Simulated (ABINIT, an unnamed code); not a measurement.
## LiBr (Fm-3m): Raman and infrared activity

Which lines does LiBr (Fm-3m) show in Raman and infrared spectra?

Program: ABINIT 10.8.3. Level of theory: DFT LDA, scalar-relativistic, plane waves, PseudoDojo norm-conserving pseudopotentials. Results are calculated unless marked as measured.

## 1. Set-up

The structure is cubic, space group Fm-3m (No. 225). Conventional cell: a = 5.310 Å, b = 5.310 Å, c = 5.310 Å, α = 90.00°, β = 90.00°, γ = 90.00°. Nearest to Li lie 6 Br at 2.66 Å. Nearest to Br lie 6 Li at 2.66 Å. Farther neighbours and most contacts between anions are not listed.

## 2. Relaxing the cell and atoms

The harmonic expansion needs vanishing forces, and a free crystal bears no stress, so cell and atoms are brought to rest. Stress is more sensitive to the basis than forces are: the last 3 Ha under the cutoff are smoothed with ecutsm, and the cutoff is raised above that of the later runs.

The starting cell comes from a relaxation made beforehand in the unnamed code (LDA, PseudoDojo NC).

The input, relax.abi:

```
# relaxation
ionmov 2
optcell 2
dilatmx 1.08
ntime 40
tolmxf 1.0d-05
tolvrs 1.0d-14
prtwf 0
prtden 0
chksymtnons 0

# basis, mesh and filling
ecut 41.0
ecutsm 3.0
ngkpt 8 8 8
nshiftk 1
shiftk 0.0 0.0 0.0
istwfk *1
occopt 1
nband 5
nstep 100
diemac 9.0
prtebands 0
prtgsr 0

# cell and atoms
acell 7.095989231 7.095989231 7.095989231
rprim 
    0.0 0.7071067812 0.7071067812
    0.7071067812 0.0 0.7071067812
    0.7071067812 0.7071067812 0.0
ntypat 2
znucl 3 35
natom 2
typat 1 2
xred 
    0.0 0.0 0.0
    0.5 0.5 0.5
pp_dirpath "./pseudo"
pseudos "Li.upf, Br.upf"
```

Launch:

```console
$ OMP_NUM_THREADS=1 mpirun -n 2 abinit relax.abi > relax.log
```

Numbers of over 12 decimals in the logs are rounded to 6 here.

relax.abo, the main output file:

```text
[banners, grids, parts of the stress and lines that vanish by symmetry left out]
- input  file    -> relax.abi
- output file    -> relax.abo
- root for input  files -> relaxi
[...]
Symmetries : space group Fm -3 m (#225); Bravais cF (face-center cubic)
[...]
mpw =        4006          nfft =      110592          nkpt =          29
[...]
== DATASET  1 ==================================================================
[...]
cutoff_energies: {ecut:  41.0, pawecutdg:  -1.0, }
[...]
ETOT  1  -22.998692211476    -2.300E+01 5.747E-02 1.254E+01
 ETOT  2  -23.015915520247    -1.722E-02 3.329E-06 4.995E-01
 ETOT  3  -23.015952112739    -3.659E-05 2.778E-07 1.386E-02
 ETOT  4  -23.015952644147    -5.314E-07 2.696E-09 3.742E-04
 ETOT  5  -23.015952661655    -1.751E-08 3.105E-10 1.106E-05
[...]
At SCF step    9       vres2   =  1.60E-15 < tolvrs=  1.00E-14 =>converged.
[...]
sigma(1 1)=  5.25868664E-07  sigma(3 2)=  0.00000000E+00
  sigma(2 2)=  5.25868664E-07  sigma(3 1)=  0.00000000E+00
  sigma(3 3)=  5.25868664E-07  sigma(2 1)=  0.00000000E+00
[...]
convergence: {deltae:  3.446E-13, res2:  1.604E-15, residm:  8.670E-19, diffor: null, }
etotal    :  -2.30159527E+01
[...]
ETOT  1  -23.015952667518    -2.302E+01 3.662E-14 1.280E-05
[...]
At SCF step    7       vres2   =  3.29E-16 < tolvrs=  1.00E-14 =>converged.
[...]
sigma(1 1)=  4.72370307E-07  sigma(3 2)=  0.00000000E+00
  sigma(2 2)=  4.72370307E-07  sigma(3 1)=  0.00000000E+00
  sigma(3 3)=  4.72370307E-07  sigma(2 1)=  0.00000000E+00
[...]
convergence: {deltae:  0.000E+00, res2:  3.290E-16, residm:  1.097E-20, diffor: null, }
etotal    :  -2.30159527E+01
[...]
ETOT  1  -23.015952641941    -2.302E+01 3.462E-12 9.970E-04
[...]
ETOT  7  -23.015952693143     1.208E-13 8.581E-19 2.602E-14
 ETOT  8  -23.015952693144    -2.771E-13 6.185E-21 4.420E-17
 At SCF step    8       vres2   =  4.42E-17 < tolvrs=  1.00E-14 =>converged.
[...]
sigma(1 1)= -2.58609889E-10  sigma(3 2)=  0.00000000E+00
  sigma(2 2)= -2.58609889E-10  sigma(3 1)=  0.00000000E+00
  sigma(3 3)= -2.58609890E-10  sigma(2 1)=  0.00000000E+00
[...]
convergence: {deltae: -2.771E-13, res2:  4.420E-17, residm:  6.185E-21, diffor: null, }
etotal    :  -2.30159527E+01
[...]
At Broyd/MD step   3, gradients are converged :
[...]
sigma(1 1)= -2.58609889E-10  sigma(3 2)=  0.00000000E+00
  sigma(2 2)= -2.58609889E-10  sigma(3 1)=  0.00000000E+00
  sigma(3 3)= -2.58609890E-10  sigma(2 1)=  0.00000000E+00
[...]
- sigma(1 1)= -7.60856562E-06  sigma(3 2)=  0.00000000E+00
- sigma(2 2)= -7.60856562E-06  sigma(3 1)=  0.00000000E+00
- sigma(3 3)= -7.60856564E-06  sigma(2 1)=  0.00000000E+00
[...]
fcart     -0.0000000000E+00 -0.0000000000E+00 -0.0000000000E+00
           strten     -2.5860988915E-10 -2.5860988915E-10 -2.5860988958E-10
================================================================================

[key lines of the parts left out:]
pressure_GPa:   7.6086E-06
Total energy (etotal) [Ha]= -2.30159526931436E+01
```

Wall time 35 s (2 MPI ranks of Intel Xeon at 2.70GHz, shared host); 69 s of CPU time.

Little changed from the start: no atom moved by 0.005 Å and no cell edge by 0.1 %.

This step gave:

```
volume per atom : 18.71 Å³
pressure        : 7.61e-6 GPa
```

## 3. Self-consistent run for the response

The response is built on these wavefunctions, so the potential is converged far more tightly than an energy would need. The mesh is shifted off Γ, since shifted meshes converge sums over the zone faster.

The input, gs.abi:

```
# ground state
tolvrs 1.0d-16
prtden 1
prtwf 1

# basis, mesh and filling
ecut 33.0
ngkpt 6 6 6
nshiftk 4
shiftk 
    0.5 0.5 0.5
    0.5 0.0 0.0
    0.0 0.5 0.0
    0.0 0.0 0.5
istwfk *1
occopt 1
nband 5
nstep 100
diemac 9.0
prtebands 0
prtgsr 0

# cell and atoms
acell 7.094889296 7.094889296 7.094889296
rprim 
    0.0 0.7071067812 0.7071067812
    0.7071067812 0.0 0.7071067812
    0.7071067812 0.7071067812 0.0
ntypat 2
znucl 3 35
natom 2
typat 1 2
xred 
    0.0 0.0 0.0
    0.5 0.5 0.5
pp_dirpath "./pseudo"
pseudos "Li.upf, Br.upf"
```

Launch:

```console
$ OMP_NUM_THREADS=1 mpirun -n 2 abinit gs.abi > gs.log
```

gs.abo, the main output file:

```text
[banners, grids, parts of the stress and lines that vanish by symmetry left out]
- input  file    -> gs.abi
- output file    -> gs.abo
- root for input  files -> gsi
[...]
Symmetries : space group Fm -3 m (#225); Bravais cF (face-center cubic)
[...]
mpw =        2303          nfft =       64000          nkpt =          28
[...]
== DATASET  1 ==================================================================
[...]
cutoff_energies: {ecut:  33.0, pawecutdg:  -1.0, }
[...]
ETOT  1  -23.007397558628    -2.301E+01 4.947E-02 8.309E+00
 ETOT  2  -23.015775283825    -8.378E-03 3.980E-07 6.242E-01
 ETOT  3  -23.015857739395    -8.246E-05 4.870E-07 6.290E-03
 ETOT  4  -23.015858021441    -2.820E-07 6.502E-10 2.173E-04
 ETOT  5  -23.015858030618    -9.177E-09 2.923E-10 1.556E-06
[...]
ETOT  9  -23.015858030795     8.882E-13 1.955E-19 7.552E-16
 ETOT 10  -23.015858030796    -2.416E-13 8.773E-22 1.455E-17
 At SCF step   10       vres2   =  1.46E-17 < tolvrs=  1.00E-16 =>converged.
[...]
sigma(1 1)=  5.35915323E-06  sigma(3 2)=  0.00000000E+00
  sigma(2 2)=  5.35915323E-06  sigma(3 1)=  0.00000000E+00
  sigma(3 3)=  5.35915323E-06  sigma(2 1)=  0.00000000E+00
[...]
convergence: {deltae: -2.416E-13, res2:  1.455E-17, residm:  8.773E-22, diffor: null, }
etotal    :  -2.30158580E+01
[...]
sigma(1 1)=  5.35915323E-06  sigma(3 2)=  0.00000000E+00
  sigma(2 2)=  5.35915323E-06  sigma(3 1)=  0.00000000E+00
  sigma(3 3)=  5.35915323E-06  sigma(2 1)=  0.00000000E+00
[...]
- sigma(1 1)=  1.57671732E-01  sigma(3 2)=  0.00000000E+00
- sigma(2 2)=  1.57671732E-01  sigma(3 1)=  0.00000000E+00
- sigma(3 3)=  1.57671732E-01  sigma(2 1)=  0.00000000E+00
[...]
fcart     -0.0000000000E+00 -0.0000000000E+00 -0.0000000000E+00
           strten      5.3591532276E-06  5.3591532276E-06  5.3591532276E-06
================================================================================

[key lines of the parts left out:]
pressure_GPa:  -1.5767E-01
```

The job ended after 9.1 s (2 MPI ranks).

Numbers from this step:

* pressure: -0.1577 GPa

The cell stands at -0.16 GPa: the relaxation ran with a smoothed and higher cutoff and on another k mesh.

## 4. Empty bands

Empty bands on the ground state's density check that the gap assumed so far is there in this cell.

The input, gap.abi:

```
# empty bands on the ground state's density
iscf -2
getden_filepath "gso_DEN"
tolwfr 1.0d-12
nbdbuf 2
prtwf 0

# basis, mesh and filling
ecut 33.0
ngkpt 8 8 8
nshiftk 1
shiftk 0.0 0.0 0.0
istwfk *1
occopt 1
nband 9
nstep 100
diemac 9.0
prtebands 0
prtgsr 0

# cell and atoms
acell 7.094889296 7.094889296 7.094889296
rprim 
    0.0 0.7071067812 0.7071067812
    0.7071067812 0.0 0.7071067812
    0.7071067812 0.7071067812 0.0
ntypat 2
znucl 3 35
natom 2
typat 1 2
xred 
    0.0 0.0 0.0
    0.5 0.5 0.5
pp_dirpath "./pseudo"
pseudos "Li.upf, Br.upf"
```

Launch:

```console
$ OMP_NUM_THREADS=1 mpirun -n 2 abinit gap.abi > gap.log
```

gap.abo, the main output file:

```text
[banners, grids, parts of the stress and lines that vanish by symmetry left out]
- input  file    -> gap.abi
- output file    -> gap.abo
- root for input  files -> gapi
[...]
Symmetries : space group Fm -3 m (#225); Bravais cF (face-center cubic)
[...]
mpw =        2303          nfft =       64000          nkpt =          29
[...]
== DATASET  1 ==================================================================
[...]
cutoff_energies: {ecut:  33.0, pawecutdg:  -1.0, }
[...]
-outvars: echo values of variables after computation
            acell      7.0948892960E+00  7.0948892960E+00  7.0948892960E+00 Bohr
================================================================================
```

It took 8.1 s on 2 MPI ranks; 16 s of CPU time.

Numbers from this step:

```yaml
gap_on_the_k_mesh: 5.152 eV
```

In this cell the gap on the mesh is 5.2 eV, direct, so fixed occupations hold.

## 5. Zone-centre response

The derivative of the wavefunctions by k comes first, since the response to a field is built on it; then the field and the displacements that symmetry doesn't supply are solved at q = 0. By the 2n+1 theorem the first-order wavefunctions also give third derivatives: Raman tensors and the non-linear susceptibility.

It reads the wavefunctions written in step 3.

The input, dfpt_gamma.abi:

```
ndtset 3

# common to the responses
getwfk_filepath "gso_WFK"
kptopt 2
nqpt 1
qpt 0.0 0.0 0.0
asr 0
chneut 0

# d/dk
rfelfd1 2
rfdir1 1 1 1
iscf1 -3
tolwfr1 1.0d-20

# displacements, field
rfphon2 1
rfatpol2 1 2
rfdir2 1 1 1
rfelfd2 3
getddk2 1
tolvrs2 1.0d-10
prepanl2 1
prtden2 1

# third order
optdriver3 5
getden_filepath3 "gso_DEN"
get1den3 2
get1wf3 2
getddk3 1
d3e_pert1_elfd3 1
d3e_pert1_phon3 1
d3e_pert1_atpol3 1 2
d3e_pert1_dir3 1 1 1
d3e_pert2_elfd3 1
d3e_pert2_dir3 1 1 1
d3e_pert3_elfd3 1
d3e_pert3_dir3 1 1 1
usepead3 1
tolvrs3 1.0d-10

# basis, mesh and filling
ecut 33.0
ngkpt 6 6 6
nshiftk 4
shiftk 
    0.5 0.5 0.5
    0.5 0.0 0.0
    0.0 0.5 0.0
    0.0 0.0 0.5
istwfk *1
occopt 1
nband 5
nstep 100
diemac 9.0
prtebands 0
prtgsr 0

# cell and atoms
acell 7.094889296 7.094889296 7.094889296
rprim 
    0.0 0.7071067812 0.7071067812
    0.7071067812 0.0 0.7071067812
    0.7071067812 0.7071067812 0.0
ntypat 2
znucl 3 35
natom 2
typat 1 2
xred 
    0.0 0.0 0.0
    0.5 0.5 0.5
pp_dirpath "./pseudo"
pseudos "Li.upf, Br.upf"
```

Launch:

```console
$ OMP_NUM_THREADS=1 mpirun -n 2 abinit dfpt_gamma.abi > dfpt_gamma.log
```

dfpt_gamma.abo, the main output file:

```text
[banners, grids, parts of the stress and lines that vanish by symmetry left out]
- input  file    -> dfpt_gamma.abi
- output file    -> dfpt_gamma.abo
- root for input  files -> dfpt_gammai
[...]
DATASET    1 : space group Fm -3 m (#225); Bravais cF (face-center cubic)
[...]
nfft =       64000          nkpt =         432
[...]
DATASET    2 : space group Fm -3 m (#225); Bravais cF (face-center cubic)
[...]
nfft =       64000          nkpt =         432
[...]
DATASET    3 : space group Fm -3 m (#225); Bravais cF (face-center cubic)
[...]
mpw =        2303          nfft =       64000          nkpt =         432
[...]
== DATASET  1 ==================================================================
[...]
cutoff_energies: {ecut:  33.0, pawecutdg:  -1.0, }
[...]
- 35.00000   7.00000  180309                  znucl, zion, pspdat
[...]
Perturbation : derivative vs k along direction   1
[...]
-ETOT  1  -12.422015014330     -1.242E+01 6.970E-02 0.000E+00
 ETOT  2  -12.426487611591     -4.473E-03 4.655E-05 0.000E+00
 ETOT  3  -12.426490442571     -2.831E-06 9.340E-08 0.000E+00
 ETOT  4  -12.426490444178     -1.607E-09 1.784E-10 0.000E+00
 ETOT  5  -12.426490444180     -1.805E-12 6.010E-13 0.000E+00
[...]
At SCF step    8   max residual=  9.98E-21 < tolwfr=  1.00E-20 =>converged.
[...]
Perturbation : derivative vs k along direction   2
[...]
-ETOT  1  -12.422015014147     -1.242E+01 6.970E-02 0.000E+00
[...]
At SCF step    8   max residual=  9.98E-21 < tolwfr=  1.00E-20 =>converged.
[...]
Perturbation : derivative vs k along direction   3
[...]
-ETOT  1  -12.422015013963     -1.242E+01 6.970E-02 0.000E+00
[...]
At SCF step    8   max residual=  9.98E-21 < tolwfr=  1.00E-20 =>converged.
[...]
1        1       1.6240353455    0.0000000000
     1        2       0.8120176727    0.0000000000
     1        3       0.8120176727    0.0000000000
     2        1       0.8120176727    0.0000000000
     2        2       1.6240353455   -0.0000000000
     2        3       0.8120176727   -0.0000000000
     3        1       0.8120176727    0.0000000000
     3        2       0.8120176727   -0.0000000000
     3        3       1.6240353455    0.0000000000
[...]
== DATASET  2 ==================================================================
[...]
cutoff_energies: {ecut:  33.0, pawecutdg:  -1.0, }
[...]
Perturbation : displacement of atom   1   along direction   1
[...]
-ETOT  1  0.861154     -1.710E+03 2.010E+01 2.519E+02
[...]
At SCF step    8       vres2   =  4.43E-11 < tolvrs=  1.00E-10 =>converged.
[...]
Perturbation : displacement of atom   2   along direction   1
[...]
-ETOT  1  0.679347     -4.191E+02 3.025E+00 4.861E+02
[...]
At SCF step    8       vres2   =  1.36E-11 < tolvrs=  1.00E-10 =>converged.
[...]
Perturbation : homogeneous electric field along direction   1
[...]
-ETOT  1  -56.337159322771     -5.634E+01 8.219E-01 2.999E+04
[...]
At SCF step    9       vres2   =  3.01E-11 < tolvrs=  1.00E-10 =>converged.
[...]
Perturbation : homogeneous electric field along direction   2
[...]
-ETOT  1  -56.337159322231     -5.634E+01 8.219E-01 2.999E+04
[...]
At SCF step    9       vres2   =  3.01E-11 < tolvrs=  1.00E-10 =>converged.
[...]
Perturbation : homogeneous electric field along direction   3
[...]
-ETOT  1  -56.337159321694     -5.634E+01 8.219E-01 2.999E+04
[...]
ETOT  8  -63.641951576762     -1.477E-11 5.431E-14 1.409E-09
 ETOT  9  -63.641951576762     -5.969E-13 1.194E-15 3.007E-11
 At SCF step    9       vres2   =  3.01E-11 < tolvrs=  1.00E-10 =>converged.
[...]
Dielectric tensor, in cartesian coordinates,
[...]
1    4   1    4         3.6919793966        -0.0000000000
   1    4   2    4        -0.0000000000        -0.0000000000
   1    4   3    4        -0.0000000000        -0.0000000000
   2    4   1    4        -0.0000000000        -0.0000000000
   2    4   2    4         3.6919793966        -0.0000000000
   2    4   3    4        -0.0000000000        -0.0000000000
   3    4   1    4        -0.0000000000        -0.0000000000
   3    4   2    4        -0.0000000000        -0.0000000000
   3    4   3    4         3.6919793966        -0.0000000000
  Effective charges, in cartesian coordinates,
[...]
1    1   1    4         1.2141697813         0.0000000000
   2    1   1    4         0.0000000000         0.0000000000
   3    1   1    4        -0.0000000000         0.0000000000
   1    2   1    4        -1.2136301828         0.0000000000
   2    2   1    4        -0.0000000000         0.0000000000
[...]
Effective charges, in cartesian coordinates,
[...]
2    4   1    2        -0.0000000000         0.0000000000
   3    4   1    2         0.0000000000         0.0000000000
   1    4   2    2        -0.0000000000         0.0000000000
   2    4   2    2        -1.2136302001         0.0000000000
   3    4   2    2         0.0000000000         0.0000000000
   1    4   3    2         0.0000000000         0.0000000000
   2    4   3    2         0.0000000000         0.0000000000
   3    4   3    2        -1.2136302001         0.0000000000
  Phonon wavevector (reduced coordinates) :  0.00000  0.00000  0.00000
 Phonon energies in Hartree :
[...]
Phonon frequencies in cm-1    :
-  1.334187E-01  1.334190E-01  1.334200E-01  1.963204E+02  1.963204E+02
-  1.963204E+02
  Phonon at Gamma, with non-analyticity in the
[...]
Phonon energies in Hartree :
[...]
Phonon frequencies in cm-1    :
-  1.334187E-01  1.334190E-01  1.348247E-01  1.963204E+02  1.963204E+02
-  3.474921E+02
  Phonon at Gamma, with non-analyticity in the
[...]
Phonon energies in Hartree :
[...]
Phonon frequencies in cm-1    :
-  1.334187E-01  1.334200E-01  1.348237E-01  1.963204E+02  1.963204E+02
-  3.474921E+02
  Phonon at Gamma, with non-analyticity in the
[...]
Phonon energies in Hartree :
[...]
Phonon frequencies in cm-1    :
-  1.334190E-01  1.334200E-01  1.348234E-01  1.963204E+02  1.963204E+02
-  3.474921E+02
[...]
== DATASET  3 ==================================================================
[...]
cutoff_energies: {ecut:  33.0, pawecutdg:  -1.0, }
[...]
1          1       -0.000000000       -0.000000000       -0.000000000
[...]
1          2       -0.000000000       -0.000000000       -0.000000000
[...]
1          3       -0.000000000       -0.000000000       -0.000000000
[...]
2          1       -0.000000000       -0.000000000       -0.000000000
[...]
2          2       -0.000000000       -0.000000000       -0.000000000
[...]
2          3       -0.000000000       -0.000000000       -0.000000000
[...]
strten2     0.0000000000E+00  0.0000000000E+00  0.0000000000E+00
           strten3     0.0000000000E+00  0.0000000000E+00  0.0000000000E+00
================================================================================
```

It took 10 min on 2 MPI ranks; 21 min of CPU time.

Numbers from this step:

```yaml
miss_of_the_charge_sum_rule: 5.40e-4 e
largest_acoustic_frequency_at_the_zone_centre_before_the_sum_rule: 0.13 cm⁻¹
highest_optical_zone_centre_mode_no_lo_to_term: 196.3 cm⁻¹
lowest_optical_zone_centre_mode: 196.3 cm⁻¹
mean_high_frequency_dielectric_constant: 3.692
largest_born_charge_in_size_third_of_the_trace: 1.214 e
```

Born charge (rows field, columns displacement), before the sum rule (e), principal values of the symmetric part by kind of site:

```csv
atom,atoms with these values,low,middle,high,mean
Li1,1,1.21,1.21,1.21,1.21
Br2,1,-1.21,-1.21,-1.21,-1.21
```

In full for Li1:

```
1.21 0.00 0.00
0.00 1.21 0.00
0.00 0.00 1.21
```

High-frequency dielectric tensor:

```
3.69 0.00 0.00
0.00 3.69 0.00
0.00 0.00 3.69
```

The acoustic modes at Γ come out as far as 0.1 cm⁻¹ from zero, where they should vanish, a small numerical error; the Born charges miss their sum rule by 5.4e-4 e, which is good.

(Continued in part 2 of 3.)

[Host names and launcher messages were left out of these logs when they were recorded.]

[Logs are printed without paths, hosts, clocks, repeated set-up lines and the standing remarks that a program may print on its own settings, such as how far it seeks lower states.]

[Hosts, paths, dates, database ids (printed as entryN), source tags and the programs' standing remarks are cut or masked in the printed files.]
